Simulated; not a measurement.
**The substitutional impurity Ga_Sn in SnO2 (P4_2/mnm) at charge −1**

One charge state (−1) of a substitutional impurity in SnO2 (P4_2/mnm), run in a cell of 72 host atoms with 1 Sn taken out and 1 Ga put in.

Main program and level: unnamed code; plane-wave PAW DFT, r2SCAN; relaxation and single points of a defect supercell at fixed charge in a uniform background.

## Step 1: The starting structure

The cell holds 72 atoms: 23 Sn, 48 O and 1 Ga. Its edges and angles: a = 9.516 Å, b = 9.516 Å, c = 9.602 Å, α = 90.0°, β = 90.0°, γ = 90.0°. It derives from SnO2 (space group P4_2/mnm). Nearest the centre at fractional (0.500, 0.500, 0.667): Ga68 at 0.00 Å, O71 at 2.06 Å, O18 at 2.06 Å, O28 at 2.07 Å, O45 at 2.07 Å, O34 at 2.07 Å, O51 at 2.07 Å, Sn62 at 3.20 Å. The cell carries charge −1.

Structure file:

```xyz
72
Lattice="9.5155 0.0000 0.0000 0.0000 9.5155 0.0000 0.0000 0.0000 9.6020" Properties=species:S:1:pos:R:3 pbc="T T T"
Sn    2.3789    2.3789    1.6003
Sn    0.0000    0.0000    0.0000
O     0.9233    3.8345    1.6003
O     3.8345    0.9233    1.6003
O     1.4556    1.4556    0.0000
O     3.3022    3.3022    0.0000
Sn    2.3789    2.3789    4.8010
Sn    0.0000    0.0000    3.2007
O     0.9233    3.8345    4.8010
O     3.8345    0.9233    4.8010
O     1.4556    1.4556    3.2007
O     3.3022    3.3022    3.2007
Sn    2.3789    2.3789    8.0017
Sn    0.0000    0.0000    6.4014
O     0.9233    3.8345    8.0017
O     3.8345    0.9233    8.0017
O     1.4556    1.4556    6.4014
O     3.3022    3.3022    6.4014
Sn    2.3789    7.1366    1.6003
Sn    0.0000    4.7578    0.0000
O     0.9233    8.5922    1.6003
O     3.8345    5.6810    1.6003
O     1.4556    6.2134    0.0000
O     3.3022    8.0599    0.0000
Sn    2.3789    7.1366    4.8010
Sn    0.0000    4.7578    3.2007
O     0.9233    8.5922    4.8010
O     3.8345    5.6810    4.8010
O     1.4556    6.2134    3.2007
O     3.3022    8.0599    3.2007
Sn    2.3789    7.1366    8.0017
Sn    0.0000    4.7578    6.4014
O     0.9233    8.5922    8.0017
O     3.8345    5.6810    8.0017
O     1.4556    6.2134    6.4014
O     3.3022    8.0599    6.4014
Sn    7.1366    2.3789    1.6003
Sn    4.7578    0.0000    0.0000
O     5.6810    3.8345    1.6003
O     8.5922    0.9233    1.6003
O     6.2134    1.4556    0.0000
O     8.0599    3.3022    0.0000
Sn    7.1366    2.3789    4.8010
Sn    4.7578    0.0000    3.2007
O     5.6810    3.8345    4.8010
O     8.5922    0.9233    4.8010
O     6.2134    1.4556    3.2007
O     8.0599    3.3022    3.2007
Sn    7.1366    2.3789    8.0017
Sn    4.7578    0.0000    6.4014
O     5.6810    3.8345    8.0017
O     8.5922    0.9233    8.0017
O     6.2134    1.4556    6.4014
O     8.0599    3.3022    6.4014
Sn    7.1366    7.1366    1.6003
Sn    4.7578    4.7578    0.0000
O     5.6810    8.5922    1.6003
O     8.5922    5.6810    1.6003
O     6.2134    6.2134    0.0000
O     8.0599    8.0599    0.0000
Sn    7.1366    7.1366    4.8010
Sn    4.7578    4.7578    3.2007
O     5.6810    8.5922    4.8010
O     8.5922    5.6810    4.8010
O     6.2134    6.2134    3.2007
O     8.0599    8.0599    3.2007
Sn    7.1366    7.1366    8.0017
Ga    4.7578    4.7578    6.4014
O     5.6810    8.5922    8.0017
O     8.5922    5.6810    8.0017
O     6.2134    6.2134    6.4014
O     8.0599    8.0599    6.4014
```

Known beforehand: the electronic dielectric constant, (4.60, 4.60, 4.91), and the static one, (13.48, 13.48, 10.42), from a response run on this crystal (DFPT, PBEsol) at that run's own cell.

The cell's shortest repeat is 9.5 Å.

## Step 2: Relaxation, r2SCAN

Each atom starts 0.05 Å or so off its site in a random direction: a symmetric start keeps its symmetry, and would miss off-centre moves and Jahn–Teller distortions. Forces are taken at one point at (¼, ¼, ¼). The cell holds 1 electron more than the neutral one, with a uniform background that keeps it neutral on the whole.

Input file qm1.relax/input.yaml:

```yaml
crystal:
  lattice:
    - [4.75775154, 0.0, 0.0]
    - [0.0, 4.75775154, 0.0]
    - [0.0, 0.0, 3.20068146]
  atoms:
    - { symbol: Sn, position: [0.5, 0.5, 0.5] }
    - { symbol: Sn, position: [0.0, 0.0, 0.0] }
    - { symbol: O, position: [0.19405723, 0.80594277, 0.5] }
    - { symbol: O, position: [0.80594277, 0.19405723, 0.5] }
    - { symbol: O, position: [0.30594277, 0.30594277, 0.0] }
    - { symbol: O, position: [0.69405723, 0.69405723, 0.0] }
  supercell: [2, 2, 3]
  defects: [{ substitution: { at: 67, symbol: Ga } }]
total_charge: -1
basis:
  ecutwfc: 500
  xc_grid: 2
hamiltonian:
  xc: r2scan
  pseudopotentials: { kind: paw, paw: { folder: soft_1 } }
kpoints:
  mp_grid: { grid: [1, 1, 1], shift: [0.25, 0.25, 0.25] }
scf:
  occupations: { method: fixed }
  max_iter: 80
output:
  forces: true
  charged_corrections: { epsilon: [4.6, 4.6, 4.91], static_epsilon: [13.48, 13.48, 10.42] }
relax:
  f_tol: 0.02
  max_steps: 80
  random_displacement: { amplitude: 0.05, seed: 8776 }
checkpoint:
  write: "../qm1.relax.run"
  compress: false
  write_wavefunctions: true
  write_every: 100000
```

Launch:

```
dft run input.yaml --threads 8 --pin off --max-ram 15073MiB --backend cpu --events-out ev --progress --plain --runs-dir out
```

Numbers of over 12 decimals in the logs are rounded to 6 here.

What it wrote:

```text
[... repeated set-up lines and file paths are left out, and long positions are rounded to six places ...]
Engine: dft, aarch64-unknown-linux-gnu
Pseudopotentials: kind: paw
Pseudopotential: Sn, paw, valence charge 14, recommended cutoff 500 eV (meta_gga), soft_1/Sn.paw
Pseudopotential: O, paw, valence charge 6, recommended cutoff 500 eV (meta_gga), soft_1/O.paw
Pseudopotential: Ga, paw, valence charge 13, recommended cutoff 500 eV (meta_gga), soft_1/Ga.paw
Functional definition: r2SCAN
  parameter k0 = 0.174
  parameter k1 = 0.065
  parameter a1 = 4.9479
  exchange = r2scan_x(k0 = k0, k1 = k1, a1 = a1)
  correlation = r2scan_c
Crystal: 72 atoms, lattice volume = 869.415 Å³
Basis set: ecut = 500 eV, 22119 PW (Γ), exchange–correlation on 144×144×144 points (8 copies of the dense FFT grid, shifted against one another)
Bands: 384, of which v1, the nominal top of the filled ones, is band 312 counted from 1 (311 counted from 0)
Symmetry: 1 space group operations
k-points: 1
Non-local potential: Sn, projectors of the file, l = 0: 2, l = 1: 2, l = 2: 2, l = 3: 1
Non-local potential: O, projectors of the file, l = 0: 2, l = 1: 2, l = 2: 1
Non-local potential: Ga, projectors of the file, l = 0: 2, l = 1: 2, l = 2: 3, l = 3: 1
PAW form: soft (Blöchl's): semilocal exchange-correlation on the pseudo side does not see the compensation charge
PAW frozen core: Sn, regenerated for the run's functional (the file was generated under x = pbe(κ = 0.804, μ = 0.219515), c = pbe(β = 0.066725))
PAW frozen core: O, regenerated for the run's functional (the file was generated under x = pbe(κ = 0.804, μ = 0.219515), c = pbe(β = 0.066725))
PAW frozen core: Ga, regenerated for the run's functional (the file was generated under x = pbe(κ = 0.804, μ = 0.219515), c = pbe(β = 0.066725))
PAW one-centre angular grid: Sn, 590 points (default); XC on 160 Gauss nodes
PAW one-centre angular grid: O, 302 points (default); XC on 160 Gauss nodes
PAW one-centre angular grid: Ga, 590 points (default); XC on 160 Gauss nodes
Initial density: superposition of atomic densities (chi_scale 0.1, normalization cell, long waves kept (reshape's long-wave potential 0.04 eV rms))
Initial wavefunctions: pseudopotential atomic-orbital guess
Functional: x = r2scan, c = r2scan; τ floored in thin density (d = 2e-4 eV/Å³)
SCF iter   1: F=—  HF=-169971.884265 eV  |F-HF|=—  |Δ(HF+E_count)|=         —  Δρ=8.24e-2  dr2=4.65e1  dr2_τ=6.05e0  ethr=3.10e-3  ⟨swp⟩=4.0  Hψ=1228  notcnv=0  defer=69
preconditioner: auto → Resta (q_TF=auto, 2.582 Å⁻¹)  ε∞=3.2  [insulator: Δε(μ)=3.052 eV  Ē_g=20.977 eV  n_scr=250 (ndim 8)  ℏωp=31.5 eV  f_vac=0.000  ε∞_Penn≈3.2]
SCF iter   2: F=—  HF=-169968.154815 eV  |F-HF|=—  |Δ(HF+E_count)|=    3.73e0  Δρ=4.10e-2  dr2=7.67e0  dr2_τ=7.54e-1  ethr=3.10e-3  ⟨swp⟩=2.0  Hψ=616  notcnv=0  defer=68
SCF iter   3: F=—  HF=-169969.672138 eV  |F-HF|=—  |Δ(HF+E_count)|=    1.52e0  Δρ=1.33e-2  dr2=1.20e0  dr2_τ=9.15e-2  ethr=1.23e-3  ⟨swp⟩=3.0  Hψ=631  notcnv=0  defer=69
SCF iter   4: F=—  HF=-169969.767941 eV  |F-HF|=—  |Δ(HF+E_count)|=   9.58e-2  Δρ=2.72e-3  dr2=3.44e-2  dr2_τ=5.11e-3  ethr=1.93e-4  ⟨swp⟩=2.0  Hψ=511  notcnv=0  defer=70
SCF iter   5: F=—  HF=-169969.783654 eV  |F-HF|=—  |Δ(HF+E_count)|=   1.57e-2  Δρ=1.13e-3  dr2=7.68e-3  dr2_τ=1.03e-3  ethr=5.52e-6  ⟨swp⟩=2.0  Hψ=591  notcnv=0  defer=70
SCF iter   6: F=—  HF=-169969.784745 eV  |F-HF|=—  |Δ(HF+E_count)|=   1.09e-3  Δρ=4.11e-4  dr2=1.04e-3  dr2_τ=1.29e-4  ethr=1.23e-6  ⟨swp⟩=2.0  Hψ=505  notcnv=0  defer=70
SCF iter   7: F=—  HF=-169969.784837 eV  |F-HF|=—  |Δ(HF+E_count)|=   9.25e-5  Δρ=1.04e-4  dr2=7.13e-5  dr2_τ=5.59e-6  ethr=1.66e-7  ⟨swp⟩=2.0  Hψ=489  notcnv=0  defer=70
SCF iter   8: F=—  HF=-169969.784846 eV  |F-HF|=—  |Δ(HF+E_count)|=   8.65e-6  Δρ=4.13e-5  dr2=1.09e-5  dr2_τ=1.30e-6  ethr=1.60e-9  ⟨swp⟩=5.0  Hψ=1212  notcnv=0
SCF iter   9: F=-169969.784847 eV  HF=-169969.784847 eV  |F-HF|=1.31e-7  |Δ(HF+E_count)|=   8.36e-7  Δρ=9.50e-6  dr2=6.08e-7  dr2_τ=4.16e-8  ethr=1.60e-9  ⟨swp⟩=4.0  Hψ=1040  notcnv=0
SCF 1 converged in 9 iterations: F = -169969.784847 eV  dr2 = 6.08e-7
  greatest PAW one-centre occupation: 0.996 electrons in one spin orbital (limit 2), on the Ga atom at site 67 (counted from 0), in its partial waves of l = 2
relax step   1: F+E_penalty+E_count = -169969.78484657 eV  Δ(F+E_penalty+E_count) = +0.000e0 eV  max|allowed force component| = 2.579e0 eV/Å  Δτ_max = 0.0000 Å  (9 SCF iters, dr2 threshold 1.00e-5 eV, accepted)
[... the SCF cycles and remarks between the steps are left out from here to the last step ...]
relax step   2: F+E_penalty+E_count = -169971.43480564 eV  Δ(F+E_penalty+E_count) = -1.650e0 eV  max|allowed force component| = 1.061e0 eV/Å  Δτ_max = 0.1063 Å  (7 SCF iters, dr2 threshold 1.00e-4 eV, accepted)
relax step   3: F+E_penalty+E_count = -169971.71006703 eV  Δ(F+E_penalty+E_count) = -2.753e-1 eV  max|allowed force component| = 6.545e-2 eV/Å  Δτ_max = 0.0480 Å  (6 SCF iters, dr2 threshold 7.03e-5 eV, accepted)
SCF iter   1: F=—  HF=-169971.709558 eV  |F-HF|=—  |Δ(HF+E_count)|=         —  Δρ=4.76e-4  dr2=9.61e-4  dr2_τ=9.81e-3  ethr=2.00e-6  ⟨swp⟩=5.0  Hψ=742  notcnv=0  defer=70
SCF iter   2: F=—  HF=-169971.710275 eV  |F-HF|=—  |Δ(HF+E_count)|=   7.17e-4  Δρ=2.38e-4  dr2=2.41e-4  dr2_τ=1.53e-5  ethr=1.54e-7  ⟨swp⟩=2.0  Hψ=709  notcnv=0  defer=70
SCF iter   3: F=—  HF=-169971.710293 eV  |F-HF|=—  |Δ(HF+E_count)|=   1.78e-5  Δρ=7.18e-5  dr2=3.39e-5  dr2_τ=5.15e-6  ethr=3.86e-8  ⟨swp⟩=2.0  Hψ=624  notcnv=0  defer=69
SCF iter   4: F=—  HF=-169971.711385 eV  |F-HF|=—  |Δ(HF+E_count)|=   1.09e-3  Δρ=3.17e-5  dr2=6.11e-6  dr2_τ=8.62e-7  ethr=5.44e-9  ⟨swp⟩=2.0  Hψ=508  notcnv=0  defer=68
SCF iter   5: F=—  HF=-169971.711385 eV  |F-HF|=—  |Δ(HF+E_count)|=   7.24e-7  Δρ=7.69e-6  dr2=5.15e-7  dr2_τ=4.60e-8  ethr=9.80e-10  ⟨swp⟩=2.0  Hψ=497  notcnv=0  defer=68
SCF iter   6: F=-169971.711386 eV  HF=-169971.711386 eV  |F-HF|=3.90e-8  |Δ(HF+E_count)|=   1.71e-7  Δρ=3.78e-6  dr2=9.69e-8  dr2_τ=1.15e-8  ethr=1.60e-11  ⟨swp⟩=5.0  Hψ=1230  notcnv=0
SCF 4 converged in 6 iterations: F = -169971.711386 eV  dr2 = 9.69e-8
relax step   4: F+E_penalty+E_count = -169971.71138551 eV  Δ(F+E_penalty+E_count) = -1.318e-3 eV  max|allowed force component| = 4.950e-3 eV/Å  Δτ_max = 0.0056 Å  (6 SCF iters, accepted)
NSCF: frozen V_eff on 1 k-points
the band table was solved once a step of the walk had ended and its energy, with any forces and stress, was formed, with the checks that follow a solve (1679 applications of the Hamiltonian). They found nothing against the state; [...]
iter 1 solved again at ethr=1.54e-11 eV; its pass at ethr=3.10e-3 eV (dr2=9.62e-8 eV) is discarded
SCF iter   1: F=—  HF=-169971.711386 eV  |F-HF|=—  |Δ(HF+E_count)|=         —  Δρ=3.77e-6  dr2=9.68e-8  dr2_τ=1.15e-8  ethr=1.54e-11  ⟨swp⟩=1.0  Hψ=1067  notcnv=0
SCF iter   2: F=-169971.711386 eV  HF=-169971.711386 eV  |F-HF|=5.41e-9  |Δ(HF+E_count)|=   3.26e-9  Δρ=1.37e-6  dr2=1.56e-8  dr2_τ=2.40e-9  ethr=1.54e-11  ⟨swp⟩=4.0  Hψ=1027  notcnv=0
SCF 5 converged in 2 iterations: F = -169971.711386 eV  dr2 = 1.56e-8
NSCF: frozen V_eff on 1 k-points
the band table was solved once a step of the walk had ended and its energy, with any forces and stress, was formed, with the checks that follow a solve (1216 applications of the Hamiltonian). They found nothing against the state; [...]
SCF converged after 2 iterations
Free energy (F): -169971.711386 eV
Harris-Foulkes:  -169971.711386 eV  (|F-HF|=5.41e-9)
Internal energy: -169971.711386 eV  (E = F + TS)
E sigma→0 (E₀):  -169971.711386 eV
Fermi energy:    8.717292 eV
--- Per-component energies (eV) ---
  E_band       = -1954.112975
  E_kinetic    = 12201.974705
  E_local      = -38773.184158  (includes V_loc(G=0)·N_el)
  E_nonlocal   = 5747.899427
  E_hartree    = 17890.547840
  E_xc         = -6102.824274
  E_vxc        = -6892.100452  (∫ρ·V_xc dr)
  E_paw        = -111140.821610  (= ΣΔE_a)
  E_vpaw       = -10451.666129  (= ΣTr[D̂ρ^β])
  E_aug_tail   = 0.014652  (compensation charges beyond the density's cutoff)
  E_vtau       = 431.852945  (kinetic-family band-sum trace: ∫τ·v_τ [+ j·A + Jᵃ·Aᵃ] dr)
  E_ewald      = -49810.044115
  E_core_change = 14.726148  (= ΣΔE_core)
  E_smearing   = -0.000000  (= −TS)
  E_closure    = -0.000000  (closes the sum)
  E_deformation_potential = -17.496895  (in the stress; not in F)
  Σ components = -169971.711386   (vs F -169971.711386, Δ=0.00e0)
--- Forces (eV/Å), atoms counted from 1 ---
  atom   1  Sn    -0.00197327    -0.00472648    -0.00074604
  atom   2  Sn    -0.00076055     0.00153101     0.00332559
  [... 15 atoms left out ...]
  atom  18  O     -0.00071001    -0.00104683     0.00044376
  [... 9 atoms left out ...]
  atom  28  O      0.00342472     0.00015892    -0.00377668
  [... 5 atoms left out ...]
  atom  34  O     -0.00153989    -0.00187477     0.00374523
  [... 10 atoms left out ...]
  atom  45  O      0.00016258     0.00199985    -0.00262944
  [... 5 atoms left out ...]
  atom  51  O     -0.00169072     0.00005196     0.00300740
  [... 1 atom left out ...]
  atom  53  O      0.00005929     0.00179915    -0.00042120
  [... 2 atoms left out ...]
  atom  56  Sn     0.00278917    -0.00078019     0.00034498
  [... 5 atoms left out ...]
  atom  62  Sn    -0.00050579     0.00159629     0.00153853
  [... 5 atoms left out ...]
  atom  68  Ga    -0.00126800     0.00020995     0.00027169
  [... 2 atoms left out ...]
  atom  71  O      0.00095559     0.00007663    -0.00046126
  [... 1 atom left out ...]
  max |Σ_I F_I| component: 5.69e-4 eV/Å
--- Charged-cell corrections in eV (Makov–Payne, q = -1.000 e, ε = [13.480, 13.480, 10.420]) ---
  F (periodic)     = -169971.711386  (uncorrected; the corrections below are reported, never added to it)
  E_corr1          = +0.171879  (monopole, q²α_M/2ε̄L, of the cell on which ε is isotropic)
  F Makov-Payne    = -169971.539506  (F + E_corr1; no measured alignment; for a localised charge, not one spread in a band: unchecked)
  no potential alignment in this run, which stands beside a crystal: run the host's input off dft write-host-input, and read the two finished runs by dft place-levels (neither reads a slab, a wire or a sheet, whose cell leaves a vacuum)
--- Band table (eV) ---
  k-point 0: bands = ["-12.9435", "-12.9100", "-12.8248", "-12.8241", [... 376 left out ...] "20.6905", "20.7340", "20.8046", "20.8606"]
--- Relaxed structure (4 steps of the walk, 4 accepted, 0 SCFs on fresh bases) ---
  F+E_penalty+E_count = -169971.71138551 eV   max|allowed force component| = 4.950e-3 eV/Å
  atoms:
    - { symbol: Sn, position: [0.249000, 0.249168, 0.167124] }
    - { symbol: Sn, position: [-0.000192, -7.850645195162559e-5, -0.000666] }
    [... 15 atoms left out ...]
    - { symbol: O, position: [0.350063, 0.350196, 0.667114] }
    [... 9 atoms left out ...]
    - { symbol: O, position: [0.404314, 0.595397, 0.505060] }
    [... 5 atoms left out ...]
    - { symbol: O, position: [0.404329, 0.595410, 0.829107] }
    [... 10 atoms left out ...]
    - { symbol: O, position: [0.595290, 0.404465, 0.505056] }
    [... 5 atoms left out ...]
    - { symbol: O, position: [0.595251, 0.404439, 0.829131] }
    [... 1 atom left out ...]
    - { symbol: O, position: [0.654121, 0.150505, 0.667116] }
    [... 2 atoms left out ...]
    - { symbol: Sn, position: [0.499770, 0.499941, -0.003936] }
    [... 5 atoms left out ...]
    - { symbol: Sn, position: [0.499811, 0.499929, 0.338103] }
    [... 5 atoms left out ...]
    - { symbol: Ga, position: [0.499827, 0.499935, 0.667083] }
    [... 2 atoms left out ...]
    - { symbol: O, position: [0.649535, 0.649703, 0.667078] }
    [... 1 atom left out ...]
```

Elapsed: 72 s, on 8 threads of Arm Neoverse V2, shared host; peak memory 2.8 GiB; 9.1 min of CPU time.

The steps of the relaxation:

| step | energy less that of the first step (eV) | largest force component (eV/Å) |
| --- | --- | --- |
| 1 | 0.0000 | 2.5793 |
| 2 | -1.6500 | 1.0606 |
| 3 | -1.9252 | 0.0654 |
| 4 | -1.9265 | 0.0050 |

The atoms that moved most (Å, from the sites as typed, ahead of the random displacement, the mean shift of all atoms taken out):

| atom | dx | dy | dz | length |
| --- | --- | --- | --- | --- |
| O34 | 0.015 | -0.015 | -0.045 | 0.049 |
| O51 | -0.015 | 0.015 | -0.045 | 0.049 |
| O28 | 0.015 | -0.015 | 0.044 | 0.049 |
| Sn7 | 0.032 | 0.032 | 0.019 | 0.049 |
| O45 | -0.015 | 0.015 | 0.044 | 0.049 |
| Sn13 | 0.032 | 0.032 | -0.019 | 0.049 |
| Sn67 | -0.032 | -0.032 | -0.019 | 0.049 |
| Sn61 | -0.032 | -0.032 | 0.019 | 0.049 |

The largest force component ends at 0.0050 eV/Å, within the tolerance of 0.02 eV/Å. The energy fell by 1.93 eV, counted from the randomly displaced start.

Neighbours of Ga68 at the end:

| atom | distance (Å) |
| --- | --- |
| O71 | 2.015 |
| O18 | 2.015 |
| O45 | 2.018 |
| O51 | 2.018 |
| O28 | 2.018 |
| O34 | 2.018 |
| Sn62 | 3.159 |
| Sn56 | 3.159 |

(Continued in part 2 of 2.)

[Logs are printed without paths, hosts, clocks, repeated set-up lines and the standing remarks that a program may print on its own settings, such as how far it seeks lower states.]

[Hosts, paths, dates, database ids (printed as entryN), source tags and the programs' standing remarks are cut or masked in the printed files.]

[A defect's name tells the site on which it was built; relaxed atoms can leave that site.]

[For some hosts the program warned that the k-mesh of the response run may be too coarse for force constants and the static dielectric constant; such warnings are not shown here.]
